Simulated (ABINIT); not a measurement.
## Quasiparticle gap of AlAs (F-43m) in ABINIT

How does a plane-wave GW calculation on AlAs (F-43m) run from the first input to the gap?

Calculated with ABINIT 10.8.3; LDA and many-body steps on it, plane waves.

**Experimental background.**

- Gap 3.018 eV: lowest direct gap at Gamma; earlier measurement quoted from literature, technique not stated; 300 K; bulk crystal (pure AlAs, literature value used as model input) (quoted in “Simultaneous Measurement of Mid-Infrared Refractive Indices in Thin-Film Heterostructures: Methodology and Results for GaAs/AlGaAs”, 2023, arxiv:2301.08293).

### 1. The structure

The structure is cubic, space group F-43m (No. 216). Conventional cell: a = 5.661 Å, b = 5.661 Å, c = 5.661 Å, α = 90.00°, β = 90.00°, γ = 90.00°. Nearest to Al lie 4 As at 2.45 Å. Nearest to As lie 4 Al at 2.45 Å. Farther neighbours are not listed.

The cell and positions come from the Crystallography Open Database and are kept as given unless a step says otherwise.

### 2. Ground state

This step: ABINIT 10.8.3; DFT, LDA, plane waves, norm-conserving pseudopotentials.

The ground-state density comes first.

run.abi reads:

```
acell 3*1.0 Angstrom
rprim 
  0.000000000000 2.830400000000 2.830400000000
  2.830400000000 0.000000000000 2.830400000000
  2.830400000000 2.830400000000 -0.000000000000
ntypat 2
znucl 13 33
natom 2
typat 1 2
xred 
  0.000000000000 0.000000000000 0.000000000000
  0.250000000000 0.250000000000 0.250000000000
pp_dirpath "pseudos"
pseudos "Al.upf, As.upf"
ecut 44
ngkpt 6 6 6
nshiftk 1
shiftk 0 0 0
kptopt 1
chksymbreak 0
nband 18
occopt 1
tolvrs 1e-10
nstep 60
prtwf 0
optforces 0
optstress 0
indata_prefix "in"
outdata_prefix "out"
tmpdata_prefix "tmp"
```

The run is started by

```console
> OMP_NUM_THREADS=1 mpirun -n 4 abinit run.abi > log
```

Numbers of over 12 decimals in the logs are rounded to 6 here.

Output:

```text
.Version 10.8.3 of ABINIT. v10.8.2 released Aug 2026.

 Symmetries : space group F-4 3 m (#216); Bravais cF (face-center cubic)
================================================================================
 Values of the parameters that define the memory need of the present run
     intxc =       0    ionmov =       0      iscf =       7    lmnmax =       6
     lnmax =       6     mgfft =      48  mpssoang =       3    mqgrid =    3001
     natom =       2  nloc_mem =       1    nspden =       1   nspinor =       1
    nsppol =       1      nsym =      24    n1xccc =    2501    ntypat =       2
    occopt =       1   xclevel =       1
-    mband =          18        mffmem =           1         mkmem =           4
       mpw =        4285          nfft =      110592          nkpt =          16
================================================================================
  Rough estimation (10% accuracy) of disk space for files :
================================================================================

--------------------------------------------------------------------------------
------------- Echo of variables that govern the present computation ------------
--------------------------------------------------------------------------------
 -outvars: echo values of preprocessed input variables --------
            acell      1.8897261259E+00  1.8897261259E+00  1.8897261259E+00 Bohr

      chksymbreak           0
             ecut      4.40000000E+01 Hartree
-          fftalg         312

              ixc       -1012
              kpt      0.00000000E+00  0.00000000E+00  0.00000000E+00
                       1.66666667E-01  0.00000000E+00  0.00000000E+00
                       3.33333333E-01  0.00000000E+00  0.00000000E+00
                       5.00000000E-01  0.00000000E+00  0.00000000E+00
                       1.66666667E-01  1.66666667E-01  0.00000000E+00
                       3.33333333E-01  1.66666667E-01  0.00000000E+00
                       5.00000000E-01  1.66666667E-01  0.00000000E+00
                      -3.33333333E-01  1.66666667E-01  0.00000000E+00
                      -1.66666667E-01  1.66666667E-01  0.00000000E+00
   [... 5 further rows ...]
                      -3.33333333E-01  3.33333333E-01  1.66666667E-01
                      -3.33333333E-01  5.00000000E-01  1.66666667E-01
         kptrlatt        6    0    0      0    6    0      0    0    6
          kptrlen      4.53850618E+01
P           mkmem           4
            natom           2
            nband          18
            ngfft          48      48      48
             nkpt          16
            nstep          60
             nsym          24
           ntypat           2
              occ      2.000000  2.000000  2.000000  2.000000  2.000000  2.000000
                       2.000000  2.000000  2.000000  2.000000  2.000000  2.000000
                       2.000000  0.000000  0.000000  0.000000  0.000000  0.000000
        optforces           0
        optstress           0
            prtwf           0
            rprim      0.0000000000E+00  2.8304000000E+00  2.8304000000E+00
[...]
spgroup         216

           tolvrs      1.00000000E-10

             xred      0.0000000000E+00  0.0000000000E+00  0.0000000000E+00
[...]
znucl       13.00000   33.00000

================================================================================

 chkinp: Checking input parameters for consistency.

================================================================================
== DATASET  1 ==================================================================
-   mpi_nproc: 4, omp_nthreads: 1 (-1 if OMP is not activated)

--- !DatasetInfo
iteration_state: {dtset: 1, }
dimensions: {natom: 2, nkpt: 16, mband: 18, nsppol: 1, nspinor: 1, nspden: 1, mpw: 4285, }
cutoff_energies: {ecut:  44.0, pawecutdg:  -1.0, }
electrons: {nelect:   2.60000000E+01, charge:   0.00000000E+00, occopt:   1.00000000E+00, tsmear:   1.00000000E-02, }

 Real(R)+Recip(G) space primitive vectors, cartesian coordinates (Bohr,Bohr^-1):
 R(1)=  0.0000000  5.3486808  5.3486808  G(1)= -0.0934810  0.0934810  0.0934810
 R(2)=  5.3486808  0.0000000  5.3486808  G(2)=  0.0934810 -0.0934810  0.0934810
 R(3)=  5.3486808  5.3486808  0.0000000  G(3)=  0.0934810  0.0934810 -0.0934810
 Unit cell volume ucvol=  3.0603426E+02 bohr^3
 Angles (23,13,12)=  6.00000000E+01  6.00000000E+01  6.00000000E+01 degrees

 getcut: wavevector=  0.0000  0.0000  0.0000  ngfft=  48  48  48
         ecut(hartree)=     44.000   => boxcut(ratio)=   2.12514

--- Pseudopotential description ------------------------------------------------
- Al Generated using ONCVPSP code by D. R. Hamann
- 13.00000   3.00000  180309                  znucl, zion, pspdat
12 -1012 2 -1 1854                            pspcod,pspxc,lmax,lloc,mmax
     nproj     2     2     2
  pspatm : epsatm=    0.57439143
         --- l  ekb(1:nproj) -->
[...]
pspatm: atomic psp has been read  and splines computed

- As Generated using ONCVPSP code by D. R. Hamann
- 33.00000  23.00000  180309                  znucl, zion, pspdat
12 -1012 2 -1 1326                            pspcod,pspxc,lmax,lloc,mmax
     nproj     2     2     2
  pspatm : epsatm=   24.70505022
         --- l  ekb(1:nproj) -->
[...]
2  -10.058836   -4.332574
 pspatm: atomic psp has been read  and splines computed

   6.57265483E+02                                ecore*ucvol(ha*bohr**3)
--------------------------------------------------------------------------------

_setup2: Arith. and geom. avg. npw (full set) are    4268.069    4268.053

================================================================================

--- !BeginCycle
iteration_state: {dtset: 1, }
solver: {iscf: 7, nstep: 60, nline: 4, wfoptalg: 0, }
tolerances: {tolvrs: 1.00E-10, }

     iter   Etot(hartree)      deltaE(h)  residm     vres2
 ETOT  1  -308.97401922253    -3.090E+02 1.379E+00 9.302E+01
 ETOT  2  -310.65587718168    -1.682E+00 1.557E-01 4.638E+02
 ETOT  3  -310.70005741235    -4.418E-02 1.391E-02 1.215E+02
 ETOT  4  -310.71410550740    -1.405E-02 2.897E-03 1.654E+00
 ETOT  5  -310.71425700097    -1.515E-04 7.165E-04 1.626E-02
 ETOT  6  -310.71425895939    -1.958E-06 5.685E-04 1.102E-03
 ETOT  7  -310.71425906983    -1.104E-07 8.510E-04 1.619E-05
 ETOT  8  -310.71425907036    -5.335E-10 3.933E-05 6.044E-06
 ETOT  9  -310.71425907089    -5.319E-10 2.504E-05 8.639E-07
 ETOT 10  -310.71425907105    -1.569E-10 2.385E-05 3.343E-10
 ETOT 11  -310.71425907101     3.729E-11 1.483E-05 2.583E-12

 At SCF step   11       vres2   =  2.58E-12 < tolvrs=  1.00E-10 =>converged.

--- !ResultsGS
iteration_state: {dtset: 1, }
comment   : Summary of ground state results
lattice_vectors:
- [  0.0000000,   5.3486808,   5.3486808, ]
- [  5.3486808,   0.0000000,   5.3486808, ]
- [  5.3486808,   5.3486808,  -0.0000000, ]
lattice_lengths: [   7.56418,    7.56418,    7.56418, ]
lattice_angles: [ 60.000,  60.000,  60.000, ] # degrees, (23, 13, 12)
lattice_volume:   3.0603426E+02
convergence: {deltae:  3.729E-11, res2:  2.583E-12, residm:  1.483E-05, diffor:  0.000E+00, }
etotal    :  -3.10714259E+02
entropy   :   0.00000000E+00
fermie    :   1.65555703E-01
cartesian_stress_tensor: null
pressure_GPa: null
xred      :
- [  0.0000E+00,   0.0000E+00,   0.0000E+00, Al]
- [  2.5000E-01,   2.5000E-01,   2.5000E-01, As]
cartesian_forces: null
force_length_stats: {min: null, max: null, mean: null, }

 Integrated electronic density in atomic spheres:
 ------------------------------------------------
 Atom  Sphere_radius  Integrated_density
    1        2.00000          0.90663677
    2        2.00000         20.44856946
================================================================================

 ----iterations are completed or convergence reached----

 Mean square residual over all n,k,spin=   60.896E-09; max=  14.833E-06
 reduced coordinates (array xred) for    2 atoms
       0.000000000000      0.000000000000      0.000000000000
       0.250000000000      0.250000000000      0.250000000000
 rms dE/dt=  0.0000E+00; max dE/dt=  0.0000E+00; dE/dt below (all hartree)
    1       0.000000000000      0.000000000000      0.000000000000
    2       0.000000000000      0.000000000000      0.000000000000

 cartesian coordinates (angstrom) at end:
    1      0.000000     0.000000     0.000000
    2      1.415200     1.415200     1.415200
 length scales=  1.889726125908  1.889726125908  1.889726125908 bohr
              =  1.000000000000  1.000000000000  1.000000000000 angstroms
 prteigrs : about to open file out_EIG
 Fermi (or HOMO) energy (hartree) =   0.16556   Average Vxc (hartree)=  -0.35174
 Eigenvalues (hartree) for nkpt=  16  k points:
 kpt#   1, nband= 18, wtk=  0.00463, kpt=  0.0000  0.0000  0.0000 (reduced coord)
  -6.56497   -4.50276   -4.50276   -4.50276   -1.10324   -1.10324   -1.10324   -1.10277
  -1.10277   -0.27255    0.16556    0.16556    0.16556    0.23293    0.32201    0.32201
   0.32201    0.48256
 prteigrs : prtvol=0 or 1, do not print more k-points.

--- !EnergyTerms
iteration_state     : {dtset: 1, }
comment             : Components of total free energy in Hartree
kinetic             :  1.36843639517968E+02
hartree             :  1.42441538599843E+02
xc                  : -3.20908748930838E+01
Ewald energy        : -1.20465356001332E+02
psp_core            :  2.14768597445819E+00
local_psp           : -3.63838888568851E+02
non_local_psp       : -7.57520037000167E+01
total_energy        : -3.10714259071014E+02
total_energy_eV     : -8.45496571571518E+03
band_energy         : -5.12319864911792E+01

== END DATASET(S) ==============================================================
================================================================================

 -outvars: echo values of variables after computation  --------
           etotal     -3.1071425907E+02
            nband          18
             nkpt          16
          spgroup         216
 [... the other variables as echoed above ...]

 Calculation completed.
```

It took 11 s on 4 MPI ranks of Arm Neoverse V2, shared host; peak memory 0.34 GiB; 43 s of CPU time.

This step gave:

```yaml
total_energy: -8454.9657 eV
gap: 1.346 eV
k_of_the_valence_top: 0, 0, 0
k_of_the_conduction_bottom: 0.5, 0.5, 0
least_direct_gap: 1.833 eV
```

The gap is indirect, with the least direct gap 0.49 eV higher.

[end of part 1 of 3]

[Paths, hosts, dates, memory and timing lines, banners, echoed tables and standing remarks are left out of the program output.]

[Logs are printed without paths, hosts, clocks, repeated set-up lines and the standing remarks that a program may print on its own settings, such as how far it seeks lower states.]

[Runs of the session that timed out or met a known fault of the program may be left out.]

[Hosts, paths, dates, database ids (printed as entryN), source tags and the programs' standing remarks are cut or masked in the printed files.]

[G0W0 gaps are taken among the corrected bands and points alone; a level outside them can change the order at an edge.]

[Where the unnamed code stands beside ABINIT at settings called matched, ABINIT's density can come from a denser mesh and the files from another edition; pairs whose starting gaps differed by over 0.03 eV were left out, so agreement reads better than it is.]
